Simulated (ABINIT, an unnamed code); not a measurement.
# CsPbF3 (Pm-3m): bands and cutoff in G0W0 with ABINIT, part 2 of 2

Wanted: a converged G0W0 gap of CsPbF3 (Pm-3m), or an estimate of the limit.

ABINIT 10.8.3; PBEsol and many-body steps on it, plane waves. Known limits of the many-body steps: not at the basis limit; exchange with frozen shells missing; no spin-orbit coupling; coarse k mesh.

So far. Step 3 (Screening, 2×2×2 mesh, 44 bands, screening to 62.6 eV): Local fields lower ε∞ by 12 %. On a Γ-centred mesh this coarse the value itself is usually too large, while a short band sum pulls it down. Step 4 (44 bands, 62.6 eV): The gap on the mesh goes from 2.53 eV to 4.67 eV, a correction of +2.14 eV.

## Step 6: 94 bands, 114.3 eV

This step: G0W0 on PBEsol, plane waves, norm-conserving pseudopotentials.

The input, run.abi:

```
acell 3*1.0 Angstrom
rprim 
  4.774800000000 0.000000000000 0.000000000000
  0.000000000000 4.774800000000 0.000000000000
  0.000000000000 0.000000000000 4.774800000000
ntypat 3
znucl 55 82 9
natom 5
typat 1 2 3 3 3
xred 
  0.500000000000 0.500000000000 0.500000000000
  0.000000000000 0.000000000000 0.000000000000
  0.500000000000 0.000000000000 0.000000000000
  0.000000000000 0.500000000000 0.000000000000
  0.000000000000 0.000000000000 0.500000000000
pp_dirpath "pseudos"
pseudos "Cs.upf, Pb.upf, F.upf"
ecut 36
ngkpt 2 2 2
nshiftk 1
shiftk 0 0 0
kptopt 1
chksymbreak 0
istwfk *1
occopt 1
irdwfk 1
optdriver 4
nband 94
gwcalctyp 0
ecutsigx 36
symsigma 1
nkptgw 2
kptgw 
  0.5000000000 0.5000000000 0.5000000000
  0.0000000000 0.0000000000 0.0000000000
bdgw 
  19 25
  20 25
ecuteps 4.2
irdscr 1
ppmodel 1
indata_prefix "in"
outdata_prefix "out"
tmpdata_prefix "tmp"
```

Launch:

```console
OMP_NUM_THREADS=1 mpirun -n 4 abinit run.abi > log
```

Numbers of over 12 decimals in the logs are rounded to 6 here.

Output:

```text
.Version 10.8.3 of ABINIT. v10.8.2 released Aug 2026.

 Symmetries : space group Pm -3 m (#221); Bravais cP (primitive cubic)
[... echo of the input left out ...]
== DATASET  1 ==================================================================
-   mpi_nproc: 4, omp_nthreads: 1 (-1 if OMP is not activated)

--- !DatasetInfo
iteration_state: {dtset: 1, }
dimensions: {natom: 5, nkpt: 4, mband: 94, nsppol: 1, nspinor: 1, nspden: 1, mpw: 7624, }
cutoff_energies: {ecut:  36.0, pawecutdg:  -1.0, }
electrons: {nelect:   4.40000000E+01, charge:   0.00000000E+00, occopt:   1.00000000E+00, tsmear:   1.00000000E-02, }

 SIGMA: Calculation of the GW corrections

 Based on a program developped by R.W. Godby, V. Olevano, G. Onida, and L. Reining.
 Incorporated in ABINIT by V. Olevano, G.-M. Rignanese, and M. Torrent.
.Using double precision arithmetic ; gwpc =  8

[... cell and pseudopotentials left out ...]
--------------------------------------------------------------------------------

 ==== K-mesh for the wavefunctions ====
 Number of points in the irreducible wedge :     4
[... list of points left out ...]
 Together with 48 symmetry operations and time-reversal symmetry
 yields     8 points in the full Brillouin Zone.

 ==== Q-mesh for screening function ====
 Number of points in the irreducible wedge :     4
[... list of points left out ...]
 Together with 48 symmetry operations and time-reversal symmetry
 yields     8 points in the full Brillouin Zone.

 vcoul_init : cutoff-mode = AUXILIARY_FUNCTION
 q-points for optical limit:   1
     1)      0.000010    0.000020    0.000030
 setmesh: FFT mesh size selected  =    50x   50x   50
          total number of points  =       125000

 Number of electrons calculated from density =   44.0000; Expected =   44.0000
[...]
number of omega for Sigma on real axis              0
 max omega for Sigma on real axis  [eV]           0.00
 zcut for avoiding poles [eV]                     0.10

 EPSILON^-1 parameters (SCR file):
 dimension of the eps^-1 matrix on file            305
 dimension of the eps^-1 matrix used               305
 number of plane-waves for wavefunctions          7521
 number of bands                                    94
 number of q-points in IBZ                           4
 number of frequencies                               2
 number of real frequencies                          1
 number of imag frequencies                          1

 matrix elements of self-energy operator (all in [eV])

 Perturbative Calculation

--- !SelfEnergy_ee
iteration_state: {dtset: 1, }
kpoint     : [   0.500,    0.500,    0.500, ]
spin       : 1
KS_gap     :    2.530
QP_gap     :    4.113
Delta_QP_KS:    1.583
data: !SigmaeeData |
     Band     E0 <VxcDFT>   SigX SigC(E0)      Z dSigC/dE  Sig(E)    E-E0       E
       19  -0.527 -21.827 -29.360   6.104   0.758  -0.319 -22.910  -1.082  -1.610
       20  -0.527 -21.827 -29.360   6.104   0.758  -0.319 -22.910  -1.082  -1.610
       21  -0.527 -21.827 -29.360   6.104   0.758  -0.319 -22.910  -1.082  -1.610
[...]
--- !SelfEnergy_ee
iteration_state: {dtset: 1, }
kpoint     : [   0.000,    0.000,    0.000, ]
spin       : 1
KS_gap     :    8.096
QP_gap     :   10.028
Delta_QP_KS:    1.931
data: !SigmaeeData |
     Band     E0 <VxcDFT>   SigX SigC(E0)      Z dSigC/dE  Sig(E)    E-E0       E
[...]
24   7.539  -7.580  -3.310  -3.133   0.858  -0.165  -6.604   0.976   8.515
       25   7.539  -7.580  -3.310  -3.133   0.858  -0.165  -6.604   0.976   8.515

== END DATASET(S) ==============================================================
================================================================================

 -outvars: echo values of variables after computation  --------
           etotal      0.0000000000E+00
            nband          94
             nkpt           4
          spgroup         221
 [... the other variables as echoed above ...]

 Calculation completed.
```

This step gave:

* G0W0 gap on the points computed: 4.114 eV
* starting gap on the mesh: 2.530 eV
* k of the valence top: 0.5, 0.5, 0.5
* k of the conduction bottom: 0.5, 0.5, 0.5
* Z at the valence top: 0.796
* Z at the conduction bottom: 0.85
* least direct G0W0 gap on the computed points: 4.114 eV

Against G0W0 in ABINIT (2×2×2 mesh, 44 bands, screening to 62.6 eV, Godby-Needs plasmon pole), the gap moves by −0.560 eV.

## Step 7: Screening, 2×2×2 mesh, 198 bands, screening to 176.9 eV

This step: RPA screening on PBEsol, plane waves, norm-conserving pseudopotentials.

run.abi, as its differences from that of step 6:

```diff
@@ -26,17 +26,8 @@
 irdwfk 1
-optdriver 4
-nband 94
-gwcalctyp 0
-ecutsigx 36
-symsigma 1
-nkptgw 2
-kptgw 
-  0.5000000000 0.5000000000 0.5000000000
-  0.0000000000 0.0000000000 0.0000000000
-bdgw 
-  19 25
-  20 25
-ecuteps 4.2
-irdscr 1
-ppmodel 1
+optdriver 3
+nband 198
+ecuteps 6.5
+inclvkb 2
+awtr 1
+symchi 1
 indata_prefix "in"
```

Output:

```text
.Version 10.8.3 of ABINIT. v10.8.2 released Aug 2026.

 Symmetries : space group Pm -3 m (#221); Bravais cP (primitive cubic)
[... echo of the input left out ...]
== DATASET  1 ==================================================================
-   mpi_nproc: 4, omp_nthreads: 1 (-1 if OMP is not activated)

--- !DatasetInfo
iteration_state: {dtset: 1, }
dimensions: {natom: 5, nkpt: 4, mband: 198, nsppol: 1, nspinor: 1, nspden: 1, mpw: 7624, }
cutoff_energies: {ecut:  36.0, pawecutdg:  -1.0, }
[...]
--------------------------------------------------------------------------------
[... chi0 elements left out ...]
 For q-point:  0.000010 0.000020 0.000030
  dielectric constant =   4.4405
  dielectric constant without local fields =   5.1942

  Average fulfillment of the sum rule on Im[epsilon] for q-point    1 :     75.62  [%]
[... wings left out ...]
  q-point number  2        q = ( 0.500000, 0.000000, 0.000000) [r.l.u.]
--------------------------------------------------------------------------------
[... chi0 elements left out ...]
  Average fulfillment of the sum rule on Im[epsilon] for q-point    2 :     85.23  [%]

 [... 2 further q-points ...]
```

This step gave:

| Item | Value |
| --- | --- |
| ε∞ with local fields, on this mesh, along the program's q direction | 4.441 |
| the same without local fields | 5.194 |
| plasma frequency | 23.61 eV |
| plane waves in the screening matrix | 587 |

## Step 8: 198 bands, 176.9 eV

This step: G0W0 on PBEsol, plane waves, norm-conserving pseudopotentials.

run.abi, as its differences from that of step 7:

```diff
@@ -26,8 +26,17 @@
 irdwfk 1
-optdriver 3
+optdriver 4
 nband 198
+gwcalctyp 0
+ecutsigx 36
+symsigma 1
+nkptgw 2
+kptgw 
+  0.5000000000 0.5000000000 0.5000000000
+  0.0000000000 0.0000000000 0.0000000000
+bdgw 
+  19 25
+  20 25
 ecuteps 6.5
-inclvkb 2
-awtr 1
-symchi 1
+irdscr 1
+ppmodel 1
 indata_prefix "in"
```

Output:

```text
.Version 10.8.3 of ABINIT. v10.8.2 released Aug 2026.

 Symmetries : space group Pm -3 m (#221); Bravais cP (primitive cubic)
[... echo of the input left out ...]
== DATASET  1 ==================================================================
-   mpi_nproc: 4, omp_nthreads: 1 (-1 if OMP is not activated)

--- !DatasetInfo
iteration_state: {dtset: 1, }
dimensions: {natom: 5, nkpt: 4, mband: 198, nsppol: 1, nspinor: 1, nspden: 1, mpw: 7624, }
cutoff_energies: {ecut:  36.0, pawecutdg:  -1.0, }
[...]
Band     E0 <VxcDFT>   SigX SigC(E0)      Z dSigC/dE  Sig(E)    E-E0       E
[...]
24   7.539  -7.580  -3.310  -3.392   0.858  -0.166  -6.827   0.753   8.292
       25   7.539  -7.580  -3.310  -3.392   0.858  -0.166  -6.827   0.753   8.292

== END DATASET(S) ==============================================================
================================================================================

 -outvars: echo values of variables after computation  --------
           etotal      0.0000000000E+00
            nband         198
             nkpt           4
          spgroup         221
 [... the other variables as echoed above ...]

 Calculation completed.
```

Numbers from this step:

```yaml
g0w0_gap_on_the_points_computed: 4.12 eV
starting_gap_on_the_mesh: 2.530 eV
k_of_the_valence_top: 0.5, 0.5, 0.5
k_of_the_conduction_bottom: 0.5, 0.5, 0.5
least_direct_g0w0_gap_on_the_computed_points: 4.12 eV
```

Against G0W0 in ABINIT (2×2×2 mesh, 94 bands, screening to 114.3 eV, Godby-Needs plasmon pole), the gap moves by +0.006 eV.

## Step 9: The runs together

```tsv
run	mesh	bands	screening cutoff (eV)	DFT gap (eV)	gap on the mesh (eV)	direct (eV)	ε∞ used
44 bands, 62.6 eV	2×2×2	44	62.6	2.530	4.674	4.674	4.38
94 bands, 114.3 eV	2×2×2	94	114.3	2.530	4.114	4.114	4.45
198 bands, 176.9 eV	2×2×2	198	176.9	2.530	4.120	4.120	4.44
```

## Step 10: Outcome

```yaml
44_bands_62p6_ev: 4.674 eV
94_bands_114p3_ev: 4.114 eV
198_bands_176p9_ev: 4.120 eV
known_limits: not at the basis limit; exchange with frozen shells missing; no spin-orbit coupling; coarse k mesh
```

From the first rung to the last the gap moves by −0.55 eV. The gap turns back along the series, so no limit is drawn from it. In the G0W0 runs levels were corrected at 2 k points alone, so a gap called «on the mesh» is the least over those, and an edge elsewhere would be missed. The 2×2×2 mesh is coarse for this cell, which bears on the long-range parts of exchange and screening. Where an edge is built on 6p states of lead, bismuth or thallium, scalar-relativistic gaps usually stand too wide, by a few tenths to over one eV. This is the ideal cubic cell; many perovskites, halides above all, are cubic only on average, and local tilts or off-centring can widen the gap. The norm-conserving file of at least one element keeps a d shell over frozen s and p shells of the same row. Exchange with those shells is missing from the self-energy, an error of 0.3 to 0.9 eV in cases checked, whose sign depends on which edge lies on those atoms. The many-body steps are scalar-relativistic: spin-orbit coupling is not in them.

[Paths, hosts, dates, memory and timing lines, banners, echoed tables and standing remarks are left out of the program output.]

[Logs are printed without paths, hosts, clocks, repeated set-up lines and the standing remarks that a program may print on its own settings, such as how far it seeks lower states.]

[Runs of the session that timed out or met a known fault of the program may be left out.]

[Hosts, paths, dates, database ids (printed as entryN), source tags and the programs' standing remarks are cut or masked in the printed files.]

[G0W0 gaps are taken among the corrected bands and points alone; a level outside them can change the order at an edge.]

[Where the unnamed code stands beside ABINIT at settings called matched, ABINIT's density can come from a denser mesh and the files from another edition; pairs whose starting gaps differed by over 0.03 eV were left out, so agreement reads better than it is.]
